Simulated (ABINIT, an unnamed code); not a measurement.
# KI (Cmcm): bands and cutoff in G0W0 with ABINIT

Aim: raise bands and screening cutoff together for KI (Cmcm) and follow gap and time.

Program: ABINIT 10.8.3. Level of theory: LDA and many-body steps on it, plane waves. Results are calculated unless marked as measured.

Most raw output is cut from this account.

## 1. The structure

Symmetry: Cmcm, No. 63, orthorhombic system. Conventional cell: a = 5.025 Å, b = 8.510 Å, c = 8.677 Å, α = 90.00°, β = 90.00°, γ = 90.00°. K has 6 I at 3.59 to 3.62 Å nearest. Nearest to I lie 6 K at 3.59 to 3.62 Å. Farther neighbours and most contacts between anions are not listed.

Structure file:

```cif
data_structure
_symmetry_space_group_name_H-M 'Cmcm'
_symmetry_Int_Tables_number 63
_cell_length_a 5.0253
_cell_length_b 8.5105
_cell_length_c 8.6766
_cell_angle_alpha 90.000
_cell_angle_beta 90.000
_cell_angle_gamma 90.000
_cell_volume 371.08
loop_
_atom_site_label
_atom_site_type_symbol
_atom_site_symmetry_multiplicity
_atom_site_Wyckoff_symbol
_atom_site_fract_x
_atom_site_fract_y
_atom_site_fract_z
_atom_site_occupancy
K1 K 4 b 0.50000 0.00000 0.50000 1
I1 I 4 c 0.50000 0.65977 0.25000 1
```

The cell and positions are those that the Materials Project relaxed with its own functionals (PBE, PBE+U or r2SCAN), kept fixed. This is not the form that KI usually takes at ambient conditions. Spin-orbit coupling is left out unless a step names it.

## 2. Empty states on the mesh, 3×3×1 mesh, 347 bands

This step: ABINIT 10.8.3; DFT, LDA, plane waves, norm-conserving pseudopotentials.

The sums over transitions need many empty states on a uniform mesh; this step solves for them.

Contents of run.abi:

```
acell 3*1.0 Angstrom
rprim 
  2.512660000000 -4.255227000000 0.000000000000
  2.512660000000 4.255227000000 0.000000000000
  0.000000000000 0.000000000000 8.676589000000
ntypat 2
znucl 19 53
natom 4
typat 1 1 2 2
xred 
  0.500000000000 0.500000000000 0.500000000000
  0.500000000000 0.500000000000 0.000000000000
  0.840230000000 0.159770000000 0.250000000000
  0.159770000000 0.840230000000 0.750000000000
pp_dirpath "pseudos"
pseudos "K.upf, I.upf"
ecut 32
ngkpt 3 3 1
nshiftk 1
shiftk 0 0 0
kptopt 1
chksymbreak 0
iscf -2
irdden 1
istwfk *1
nband 347
nbdbuf 30
tolwfr 1e-09
nstep 60
prtvol 0
indata_prefix "in"
outdata_prefix "out"
tmpdata_prefix "tmp"
```

Started as:

```console
OMP_NUM_THREADS=1 mpirun -n 4 abinit run.abi > log
```

Elapsed: 4.1 min, on 4 MPI ranks of Arm Neoverse V1, shared host; peak memory 0.66 GiB.

Numbers from this step:

```yaml
gap: 3.387 eV
k_of_the_valence_top: 0, 0, 0
k_of_the_conduction_bottom: 0, 0, 0
least_direct_gap: 3.387 eV
k_points_computed: 4
lowest_point_of_the_top_converged_band_above_the_valence_top: 75.0553 eV
```

On this mesh the gap is 3.387 eV.

The density comes from a self-consistent run that is not shown.

## 3. Screening, 3×3×1 mesh, 53 bands, screening to 62.6 eV

The RPA dielectric matrix is built and inverted for each q.

This step: RPA screening on LDA, plane waves, norm-conserving pseudopotentials.

Changes to run.abi since step 2:

```diff
@@ -22,10 +22,11 @@
 chksymbreak 0
-iscf -2
-irdden 1
 istwfk *1
-nband 347
-nbdbuf 30
-tolwfr 1e-09
-nstep 60
-prtvol 0
+occopt 1
+irdwfk 1
+optdriver 3
+nband 53
+ecuteps 2.3
+inclvkb 2
+awtr 1
+symchi 1
 indata_prefix "in"
```

The job ended after 10 s (4 MPI ranks; peak memory 0.77 GiB; 40 s of CPU time).

Numbers from this step:

- ε∞ with local fields, on this mesh, along the program's q direction: 2.909
- the same without local fields: 3.528
- plasma frequency: 15.42 eV
- plane waves in the screening matrix: 209

Local fields lower ε∞ by 18 %. On a Γ-centred mesh this coarse the value itself is usually too large, while a short band sum pulls it down.

## 4. 53 bands, 62.6 eV

The self-energy is evaluated for the states that the input lists, and the levels follow from it, in one-shot runs by the linearised quasiparticle equation.

This step: G0W0 on LDA, plane waves, norm-conserving pseudopotentials.

Changes to run.abi since step 3:

```diff
@@ -25,8 +25,15 @@
 irdwfk 1
-optdriver 3
+optdriver 4
 nband 53
+gwcalctyp 0
+ecutsigx 32
+symsigma 1
+nkptgw 1
+kptgw 
+  0.0000000000 0.0000000000 0.0000000000
+bdgw 
+  15 18
 ecuteps 2.3
-inclvkb 2
-awtr 1
-symchi 1
+irdscr 1
+ppmodel 1
 indata_prefix "in"
```

The job ended after 4 s (4 MPI ranks; peak memory 0.61 GiB; 16 s of CPU time).

Numbers from this step:

* G0W0 gap on the points computed: 5.414 eV
* starting gap on the mesh: 3.387 eV
* k of the valence top: 0, 0, 0
* k of the conduction bottom: 0, 0, 0
* Z at the valence top: 0.816
* Z at the conduction bottom: 0.851
* least direct G0W0 gap on the computed points: 5.414 eV

The gap on the mesh goes from 3.39 eV to 5.41 eV, a correction of +2.03 eV.

## 5. Screening, 3×3×1 mesh, 138 bands, screening to 114.3 eV

This step: RPA screening on LDA, plane waves, norm-conserving pseudopotentials.

Changes to run.abi since step 4:

```diff
@@ -25,15 +25,8 @@
 irdwfk 1
-optdriver 4
-nband 53
-gwcalctyp 0
-ecutsigx 32
-symsigma 1
-nkptgw 1
-kptgw 
-  0.0000000000 0.0000000000 0.0000000000
-bdgw 
-  15 18
-ecuteps 2.3
-irdscr 1
-ppmodel 1
+optdriver 3
+nband 138
+ecuteps 4.2
+inclvkb 2
+awtr 1
+symchi 1
 indata_prefix "in"
```

The job ended after 33 s (4 MPI ranks; peak memory 1.2 GiB).

This step gave:

```
ε∞ with local fields, on this mesh, along the program's q direction : 2.917
the same without local fields                                       : 3.552
plasma frequency                                                    : 15.42 eV
plane waves in the screening matrix                                 : 533
```

## 6. 138 bands, 114.3 eV

This step: G0W0 on LDA, plane waves, norm-conserving pseudopotentials.

Changes to run.abi since step 5:

```diff
@@ -25,8 +25,15 @@
 irdwfk 1
-optdriver 3
+optdriver 4
 nband 138
+gwcalctyp 0
+ecutsigx 32
+symsigma 1
+nkptgw 1
+kptgw 
+  0.0000000000 0.0000000000 0.0000000000
+bdgw 
+  15 18
 ecuteps 4.2
-inclvkb 2
-awtr 1
-symchi 1
+irdscr 1
+ppmodel 1
 indata_prefix "in"
```

Wall time 11 s (4 MPI ranks); peak memory 1.1 GiB.

Numbers from this step:

```yaml
g0w0_gap_on_the_points_computed: 5.562 eV
starting_gap_on_the_mesh: 3.387 eV
k_of_the_valence_top: 0, 0, 0
k_of_the_conduction_bottom: 0, 0, 0
z_at_the_valence_top: 0.805
z_at_the_conduction_bottom: 0.844
least_direct_g0w0_gap_on_the_computed_points: 5.562 eV
```

Against G0W0 in ABINIT (3×3×1 mesh, 53 bands, screening to 62.6 eV, Godby-Needs plasmon pole), the gap moves by +0.148 eV.

## 7. Screening, 3×3×1 mesh, 317 bands, screening to 176.9 eV

This step: RPA screening on LDA, plane waves, norm-conserving pseudopotentials.

Changes to run.abi since step 6:

```diff
@@ -25,15 +25,8 @@
 irdwfk 1
-optdriver 4
-nband 138
-gwcalctyp 0
-ecutsigx 32
-symsigma 1
-nkptgw 1
-kptgw 
-  0.0000000000 0.0000000000 0.0000000000
-bdgw 
-  15 18
-ecuteps 4.2
-irdscr 1
-ppmodel 1
+optdriver 3
+nband 317
+ecuteps 6.5
+inclvkb 2
+awtr 1
+symchi 1
 indata_prefix "in"
```

Run time: 2.2 min. Hardware: 4 MPI ranks; peak memory 2.3 GiB; 8.7 min of CPU time.

This step gave:

| Quantity | Value |
| --- | --- |
| ε∞ with local fields, on this mesh, along the program's q direction | 2.920 |
| the same without local fields | 3.554 |
| plasma frequency | 15.42 eV |
| plane waves in the screening matrix | 1007 |

## 8. 317 bands, 176.9 eV

This step: G0W0 on LDA, plane waves, norm-conserving pseudopotentials.

Changes to run.abi since step 7:

```diff
@@ -25,8 +25,15 @@
 irdwfk 1
-optdriver 3
+optdriver 4
 nband 317
+gwcalctyp 0
+ecutsigx 32
+symsigma 1
+nkptgw 1
+kptgw 
+  0.0000000000 0.0000000000 0.0000000000
+bdgw 
+  15 18
 ecuteps 6.5
-inclvkb 2
-awtr 1
-symchi 1
+irdscr 1
+ppmodel 1
 indata_prefix "in"
```

Run time: 63 s. Hardware: 4 MPI ranks; peak memory 2.9 GiB.

This step gave:

- G0W0 gap on the points computed: 5.715 eV
- starting gap on the mesh: 3.387 eV
- k of the valence top: 0, 0, 0
- k of the conduction bottom: 0, 0, 0
- least direct G0W0 gap on the computed points: 5.715 eV

Against G0W0 in ABINIT (3×3×1 mesh, 138 bands, screening to 114.3 eV, Godby-Needs plasmon pole), the gap moves by +0.153 eV.

## 9. The runs together

Times are wall times on 4 MPI ranks of Arm Neoverse V1, shared host, good to a factor of about two. A run's time includes the screening step that it read.

| run | mesh | bands | screening cutoff (eV) | DFT gap (eV) | gap on the mesh (eV) | direct (eV) | ε∞ used | time |
| --- | --- | --- | --- | --- | --- | --- | --- | --- |
| 53 bands, 62.6 eV | 3×3×1 | 53 | 62.6 | 3.387 | 5.414 | 5.414 | 2.91 | 14 s |
| 138 bands, 114.3 eV | 3×3×1 | 138 | 114.3 | 3.387 | 5.562 | 5.562 | 2.92 | 44 s |
| 317 bands, 176.9 eV | 3×3×1 | 317 | 176.9 | 3.387 | 5.715 | 5.715 | 2.92 | 3.2 min |

## 10. Outcome

```
53 bands, 62.6 eV   : 5.414 eV
138 bands, 114.3 eV : 5.562 eV
317 bands, 176.9 eV : 5.715 eV
known limits        : not at the basis limit; no spin-orbit coupling; coarse k mesh
```

From the first rung to the last the gap moves by +0.30 eV for 14 times the time. The steps are not yet shrinking, so no limit is drawn. In the G0W0 runs levels were corrected at 1 k point alone, so a gap called «on the mesh» is the least over those, and an edge elsewhere would be missed. The 3×3×1 mesh is coarse for this cell, which bears on the long-range parts of exchange and screening. The many-body steps are scalar-relativistic: spin-orbit coupling is not in them.

[Paths, hosts, dates, memory and timing lines, banners, echoed tables and standing remarks are left out of the program output.]

[Logs are printed without paths, hosts, clocks, repeated set-up lines and the standing remarks that a program may print on its own settings, such as how far it seeks lower states.]

[Runs of the session that timed out or met a known fault of the program may be left out.]

[Hosts, paths, dates, database ids (printed as entryN), source tags and the programs' standing remarks are cut or masked in the printed files.]

[G0W0 gaps are taken among the corrected bands and points alone; a level outside them can change the order at an edge.]

[Where the unnamed code stands beside ABINIT at settings called matched, ABINIT's density can come from a denser mesh and the files from another edition; pairs whose starting gaps differed by over 0.03 eV were left out, so agreement reads better than it is.]
